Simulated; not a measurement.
## Formation energy and levels of the substitutional impurity Tl_Al in Al2O3 (R-3c)

Charge states of Tl_Al in Al2O3 (R-3c), set against the band edges. Model: a cell of 80 host atoms with 1 Al taken out and 1 Tl put in.

Program: an electronic-structure code. Level of theory: place-levels on PBEsol runs: charge-transition levels and formation energies with image-charge correction and potential alignment at the atomic sites; PAW set soft_1. Results are calculated unless marked as measured.

Experimental background.

For Al2O3, alpha (corundum) (high-purity reference sample), “Multi-petahertz electron interference in Cr:Al2O3 solid-state material” (2018, pmc:5906618) quotes earlier work: band gap (optical band gap of host from absorption) 8.7 eV [literature value quoted for a high-purity sample; optical absorption edge, temperature …].

Report form: the programs' logs are mostly left out.

## (1) The structure

The cell holds 80 atoms: 31 Al, 1 Tl and 48 O. Its edges and angles: a = 10.278 Å, b = 10.278 Å, c = 10.278 Å, α = 55.3°, β = 55.3°, γ = 55.3°. It derives from Al2O3 (space group R-3c). Nearest the centre at fractional (0.426, 0.426, 0.426): Tl2 at 0.00 Å, O49 at 1.86 Å, O20 at 1.86 Å, O26 at 1.86 Å, O47 at 1.97 Å, O25 at 1.97 Å, O18 at 1.97 Å, Al1 at 2.66 Å.

Structure file:

Known beforehand: the electronic dielectric constant, (3.29, 3.29, 3.26), and the static one, (9.66, 9.66, 11.75), from a response run on this crystal (DFPT, PBEsol) at that run's own cell.

The cell's shortest repeat is 9.5 Å.

## (2) Charge states

Levels follow from differences of total energies between charge states, each relaxed by itself.

Each atom starts 0.05 Å or so off its site in a random direction: a symmetric start keeps its symmetry, and would miss off-centre moves and Jahn–Teller distortions. Forces are taken at one point at (¼, ¼, ¼). The cell holds 2 electrons more than the neutral one, with a uniform background that keeps it neutral on the whole.

The sampling was tested on the host first: at the k-points planned (1x1x1 shifted 0.25 0.25 0.25) its energy lies 0.004 eV an atom from the dense-mesh value, under the bound of 0.02 eV set for this test; that bounds the host's error, not the defect's.

One state's input; the others differ in charge, spin, start and seed, and in occupations where the table says so.

Input file qm2.relax/input.yaml:

```yaml
crystal:
  lattice:
    - [2.38665266, 1.37793456, 4.33762254]
    - [-2.38665266, 1.37793456, 4.33762254]
    - [0.0, -2.75586912, 4.33762254]
  atoms:
    - { symbol: Al, position: [0.6479532, 0.6479532, 0.6479532] }
    - { symbol: Al, position: [0.8520468, 0.8520468, 0.8520468] }
    - { symbol: Al, position: [0.1479532, 0.1479532, 0.1479532] }
    - { symbol: Al, position: [0.3520468, 0.3520468, 0.3520468] }
    - { symbol: O, position: [0.44416831, 0.05583169, 0.75] }
    - { symbol: O, position: [0.94416831, 0.25, 0.55583169] }
    - { symbol: O, position: [0.05583169, 0.75, 0.44416831] }
    - { symbol: O, position: [0.75, 0.44416831, 0.05583169] }
    - { symbol: O, position: [0.25, 0.55583169, 0.94416831] }
    - { symbol: O, position: [0.55583169, 0.94416831, 0.25] }
  supercell: [2, 2, 2]
  defects: [{ substitution: { at: 1, symbol: Tl } }]
total_charge: -2
basis:
  ecutwfc: 420
  xc_grid: 2
hamiltonian:
  xc: pbesol
  pseudopotentials: { kind: paw, paw: { folder: soft_1 }, xc_functional: pbe }
kpoints:
  mp_grid: { grid: [1, 1, 1], shift: [0.25, 0.25, 0.25] }
scf:
  occupations: { method: fixed }
  max_iter: 100
output:
  forces: true
  charged_corrections: { epsilon: [3.29, 3.29, 3.26], static_epsilon: [9.66, 9.66, 11.75] }
relax:
  f_tol: 0.02
  max_steps: 80
  random_displacement: { amplitude: 0.05, seed: 5009 }
checkpoint:
  write: "../qm2.relax.run"
  compress: false
  write_wavefunctions: true
  write_every: 100000
```

Launch:

```console
dft run input.yaml --threads 4 --pin off --max-ram 7536MiB --backend cpu --events-out ev --progress --plain --runs-dir out
```

Defect states can disperse in a cell of this size, so the energy is taken again at a 2×2×2 shifted mesh, on the relaxed structure.

The run of this state that the levels use, under PBEsol:

Input file qm2.point/input.yaml:

```yaml
crystal:
  checkpoint: "../qm2.relax.run"
  host: checkpoint
total_charge: -2
basis:
  ecutwfc: 420
  xc_grid: 2
hamiltonian:
  xc: pbesol
  pseudopotentials: { kind: paw, paw: { folder: soft_1 }, xc_functional: pbe }
kpoints:
  mp_grid: { grid: [2, 2, 2], shift: [0.5, 0.5, 0.5] }
scf:
  occupations: { method: fermi_dirac, width: 0.01 }
  max_iter: 100
output:
  forces: true
  eigenvalues: true
  charged_corrections:
    epsilon: [3.29, 3.29, 3.26]
    static_epsilon: [9.66, 9.66, 11.75]
    defect_position: [0.426023, 0.426023, 0.426023]
  eigenstates: { localisation: true }
  populations: true
  band_densities: [{ bands: [v1, v1] }, { bands: [c1, c1] }]
  write_density: true
  write_potential: true
  volumetric_format: npy
  elf: true
checkpoint:
  read: "../qm2.relax.run"
  write: "../qm2.point.run"
  compress: false
  write_wavefunctions: false
  write_every: 100000
```

Relaxations under PBEsol at one point at (¼, ¼, ¼); times on 4 threads of Arm Neoverse V1, shared host:

| charge | moment (μB) | occupations | outcome | steps | largest displacement against the far atoms (Å) | time |
| --- | --- | --- | --- | --- | --- | --- |
| −2 | 0 | fixed | converged | 8 | 0.58 | 73 s |
| −1 | 1 | fixed | converged | 7 | 0.46 | 2.1 min |
| 0 | 0 | fixed | converged | 6 | 0.30 | 54 s |
| 0 | 2 | fixed | converged | 7 | 0.42 | 3.2 min |
| +1 | 1 | fixed | converged | 6 | 0.28 | 2.6 min |
| +1 | 3 | fixed | converged | 7 | 0.43 | 2.5 min |

Single points under PBEsol at a 2×2×2 shifted mesh; times on 4 threads of Arm Neoverse V1, shared host:

| charge | moment (μB) | occupations | outcome | time |
| --- | --- | --- | --- | --- |
| −2 | 0 | fermi-dirac | converged | 37 s |
| −1 | 1 | fermi-dirac | converged | 2.5 min |
| 0 | 0 | fermi-dirac | converged | 69 s |
| 0 | 2 | fermi-dirac | converged | 2.7 min |
| +1 | 1 | fermi-dirac | converged | 2.7 min |
| +1 | 3 | fermi-dirac | converged | 2.9 min |

Distances (Å) from Tl2 to the nearest atoms after relaxation with PBEsol:

| charge | moment (μB) | 1. | 2. | 3. | 4. | 5. | 6. |
| --- | --- | --- | --- | --- | --- | --- | --- |
| −2 | 0 | O 2.21 | O 2.21 | O 2.21 | O 2.58 | O 2.58 | O 2.58 |
| −1 | 1 | O 2.12 | O 2.12 | O 2.12 | O 2.46 | O 2.46 | O 2.46 |
| 0 | 0 | O 2.05 | O 2.05 | O 2.05 | O 2.30 | O 2.30 | O 2.30 |
| 0 | 2 | O 2.14 | O 2.14 | O 2.14 | O 2.40 | O 2.40 | O 2.40 |
| +1 | 1 | O 2.05 | O 2.05 | O 2.05 | O 2.26 | O 2.26 | O 2.26 |
| +1 | 3 | O 2.17 | O 2.17 | O 2.17 | O 2.35 | O 2.35 | O 2.35 |

## (3) Levels against the band edges, PBEsol

A charged cell interacts with its images and the background, and its potential has another zero than the host's. place-levels removes the first by a point-charge model, screened by the static dielectric constant since the ions have relaxed around the charge, and the second by comparing potentials at atoms far from the defect.

The host is a run of the defect-free crystal in the same cutoffs, grids and k-points, so that basis and sampling errors cancel in part in the differences. The host is run in a cell of 10 atoms on a matching mesh. Its band edges are searched through the zone by a band path, so the gap is smaller than, or equal to, that on the mesh. Chemical potentials are energies per atom of Al (fcc) and Tl (hcp), run with the same functional and cutoff.

Input file levels.point.yaml:

```yaml
host:
  run: host.point.run
states: [qm2.point.run, qm1_M1.point.run, q0.point.run, q0_M2.point.run, qp1_M1.point.run, qp1_M3.point.run]
geometry_from:
  qm2.point.run: qm2.relax.run
  qm1_M1.point.run: qm1_M1.relax.run
  q0.point.run: q0.relax.run
  q0_M2.point.run: q0_M2.relax.run
  qp1_M1.point.run: qp1_M1.relax.run
  qp1_M3.point.run: qp1_M3.relax.run
  host.point.run: host.relax.run
chemical_potentials:
  Al:
    energy: -524.554572
    dataset: <sha256 of the dataset>
  Tl:
    energy: -11297.672379
    dataset: "<sha256 of the dataset>"
epsilon: [3.29, 3.29, 3.26]
static_epsilon: [9.66, 9.66, 11.75]
vertical:
  - { from: qm2.point.run, to: qm2.point_neutral.run }
  - { from: qm1_M1.point.run, to: qm1_M1.point_neutral.run }
  - { from: qp1_M1.point.run, to: qp1_M1.point_neutral.run }
  - { from: qp1_M3.point.run, to: qp1_M3.point_neutral.run }
```

Launch:

```console
dft place-levels levels.point.yaml -- --threads 4 --pin off --max-ram 7536MiB
```

Elapsed: 0.67 s, on 4 threads of Arm Neoverse V1, shared host.

Levels between the charges placed, in eV above the valence top:

|  | gap (eV) | (+1/0) | (0/−1) | (−1/−2) |
| --- | --- | --- | --- | --- |
| PBEsol | 6.04 | 0.09 | 4.64 | 4.97 |

Corrections by state:

| charge | moment (μB) | image terms and alignment (eV) | band filling (eV) | ε used | over the lowest of its charge, as the program ranks them, band filling apart (eV) |
| --- | --- | --- | --- | --- | --- |
| +1 | 1.0 | 0.518 | - | principal values (9.66, 9.66, 11.75) | 0.000 |
| 0 | 0.0 | 0.000 | - | - | 0.000 |
| −1 | 1.0 | -0.079 | - | principal values (9.66, 9.66, 11.75) | 0.000 |
| −2 | 0.0 | 0.291 | - | principal values (9.66, 9.66, 11.75) | 0.000 |
| +1 | 3.0 | 0.487 | - | principal values (9.66, 9.66, 11.75) | 3.790 |
| 0 | 2.0 | 0.000 | - | - | 3.877 |

The charged structures listed were also run neutral, and place-levels reads from each pair, by the potential or the spins, how wide the charge is by which they differ; that can be the carrier of either run.

| charge | rms radius (Å) | spread where it is widest against the cell (Å) | wide from (Å) | reading |
| --- | --- | --- | --- | --- |
| +1 | 3.3 | 1.91 | 1.36 | wide |
| −1 | 2.0 | 1.16 | 1.36 | narrow |
| −2 | 2.2 | 1.26 | 1.36 | narrow |

The neutral runs of these pairs need not share the spin of the lowest neutral state, and very wide values only mean spread over the cell.

From the program's caveats on the states, each cut to its opening words:

- charge +1 (1 μB): it parts from the run at its places by a charge that spreads by about 1.9 Å along one vector (1.4 Å or more is wide), by its potential at epsilon [3.29, 3.29, [...]
- charge +1 (1 μB): its alignment with the host at atomic sites is doubtful: the mean over the far sites moves by -0.0596 eV from their farther parts to their nearer, more than [...]
- charge +1 (1 μB): its displacements don't fall off away from the defect: farther atoms stand 0.013 Å off the host's places
- charge 0: its alignment with the host at atomic sites is doubtful: the mean over the far sites moves by -0.0769 eV from their farther parts to their nearer, more than [...]
- charge 0: its displacements don't fall off away from the defect: farther atoms stand 0.015 Å off the host's places
- charge −1 (1 μB): its alignment with the host at atomic sites is doubtful: the mean over the far sites moves by -0.0994 eV from their farther parts to their nearer, more than [...]
- charge −1 (1 μB): its displacements don't fall off away from the defect: farther atoms stand 0.019 Å off the host's places
- charge −2: it parts from the run that its charge is read beside by 2 carriers, of which the mean alone is read, by its potential at epsilon [3.29, 3.29, 3.26], taken for [...]
- charge −2: its alignment with the host at atomic sites is doubtful: the mean over the far sites moves by -0.1216 eV from their farther parts to their nearer, more than [...]
- charge −2, +1 (3 μB): its displacements don't fall off away from the defect: farther atoms stand 0.022 Å off the host's places
- charge +1 (3 μB): it parts from the run at its places by a charge that spreads by about 2.3 Å along one vector (1.4 Å or more is wide), by its potential at epsilon [3.29, 3.29, [...]
- charge +1 (3 μB): its alignment with the host at atomic sites is doubtful: the mean over the far sites moves by -0.0712 eV from their farther parts to their nearer, more than [...]
- charge +1 (3 μB): its moments are held at its close (magnetization.spin_locking), by a field of 1.620 eV a Bohr magneton, and its energy and levels are of the state that this [...]
- charge 0 (2 μB): its alignment with the host at atomic sites is doubtful: the mean over the far sites moves by -0.0870 eV from their farther parts to their nearer, more than [...]

Chemical potentials of the elements' reference phases, run alike. Formation energies (elemental references), with the Fermi level at the valence top and at the conduction bottom (gap 6.04 eV):

| charge | at valence top (eV) | at conduction bottom (eV) | correction included (eV) |
| --- | --- | --- | --- |
| +1 | 8.00 | 14.04 | 0.52 |
| 0 | 8.09 | 8.09 | 0.00 |
| −1 | 12.73 | 6.69 | -0.08 |
| −2 | 17.70 | 5.63 | 0.29 |

Fermi level (eV), lowest formation energy (eV) and a bar from the least value:
```
     0.00       8.00 #############################
     0.55       8.09 ##############################
     1.10       8.09 ##############################
     1.65       8.09 ##############################
     2.19       8.09 ##############################
     2.74       8.09 ##############################
     3.30       8.09 ##############################
     3.84       8.09 ##############################
     4.39       8.09 ##############################
     4.94       7.79 ##########################
     5.49       6.73 #############
     6.04       5.63
```

## (4) The same at the relaxations' own k-points

The relaxations' own energies give the levels at their sampling, for comparison.

Input file levels.relax_mesh.yaml:

```yaml
host:
  run: host.relax.run
states: [qm2.relax.run, qm1_M1.relax.run, q0.relax.run, q0_M2.relax.run, qp1_M1.relax.run, qp1_M3.relax.run]
chemical_potentials:
  Al:
    energy: -524.554572
    dataset: <sha256 of the dataset>
  Tl:
    energy: -11297.672379
    dataset: "<sha256 of the dataset>"
```

Launch:

```console
dft place-levels levels.relax_mesh.yaml -- --threads 4 --pin off --max-ram 7536MiB
```

It took 0.2 s on 4 threads.

Levels between neighbouring charges, in eV above the valence top:

|  | gap (eV) | (+1/0) | (0/−1) | (−1/−2) |
| --- | --- | --- | --- | --- |
| one point at (¼, ¼, ¼) | 6.04 | 0.11 | 4.56 | 4.87 |
| a 2×2×2 shifted mesh | 6.04 | 0.09 | 4.64 | 4.97 |

Going from one point at (¼, ¼, ¼) to a 2×2×2 shifted mesh moves the levels that carry no band-filling term by up to 0.10 eV and formation energies against the elements by up to 0.15 eV.

## (5) Results

| Item | Value |
| --- | --- |
| gap of the host | 6.04 eV (PBEsol) |
| level (plus 1/0) | 0.09 eV above the valence top |
| level (0/minus 1) | 4.64 eV above the valence top |
| level (minus 1/minus 2) | 4.97 eV above the valence top |
| lowest of the charges placed, just above the valence top (0.02 eV) | +1 |
| lowest of the charges placed, just below the conduction bottom (0.02 eV) | −2 |
| lowest formation energy at mid-gap of the charges run, elemental references | 8.09 eV |

Of the charges placed (−2, −1, 0 and +1), the lowest changes at 0.09 eV (+1/0), 4.64 eV (0/−1) and 4.97 eV (−1/−2) above the valence top, in a gap of 6.04 eV. (+1/0) lies nearer to a band edge than the share of the finite-size correction in it (0.52 eV), and that correction holds for a localised charge alone. (+1/0) lies 0.09 eV from a band edge, less than the doubt on such levels. Charges above +1 and below −2 were not placed, so these runs say nothing of levels that involve them. States placed: +1 at 1 μB and 3 μB; 0 at 0 μB and 2 μB; −1 at 1 μB; −2 at 0 μB. Other spin states or structures, where not listed, weren't placed. Tl is taken at its element; compounds, which aren't counted here, bound the chemical potentials and would shift these formation energies. Going from one point at (¼, ¼, ¼) to a 2×2×2 shifted mesh moves the levels that carry no band-filling term by up to 0.10 eV and formation energies against the elements by up to 0.15 eV. The program doubts the alignment of potentials for at least one state, a sign that the cell is small. What this leaves open: PBEsol makes the gap too small and tends to spread out bound carriers; where a gas molecule sets a chemical potential or the host's formation energy, its binding is uncorrected; spin–orbit coupling, which can matter with heavy atoms, is left out; force components of up to 0.14 eV/Å remain in a run at the final settings.

Calculation against experiment:

| quantity | measured | PBEsol |
| --- | --- | --- |
| band gap (least gap of the host; the measured gap is an optical one, which needn't be the least gap) (eV) | 8.7 | 6.04 (-2.66 eV) |

Measured values from pmc:5906618 (2018).

How well it matches: The band gap is off by -2.66 eV: a clear miss. Local and semilocal functionals usually give gaps below the measured ones. An optical gap can lie under the band gap by the exciton's binding. Zero-point and thermal motion shift the measured gap.

[Logs are printed without paths, hosts, clocks, repeated set-up lines and the standing remarks that a program may print on its own settings, such as how far it seeks lower states.]

[Hosts, paths, dates, database ids (printed as entryN), source tags and the programs' standing remarks are cut or masked in the printed files.]

[Where a table of states has a column of steps, it counts the stored structures, which are thinned; the runs took as many ionic steps or more.]

[A defect's name tells the site on which it was built; relaxed atoms can leave that site.]

[For some hosts the program warned that the k-mesh of the response run may be too coarse for force constants and the static dielectric constant; such warnings are not shown here.]
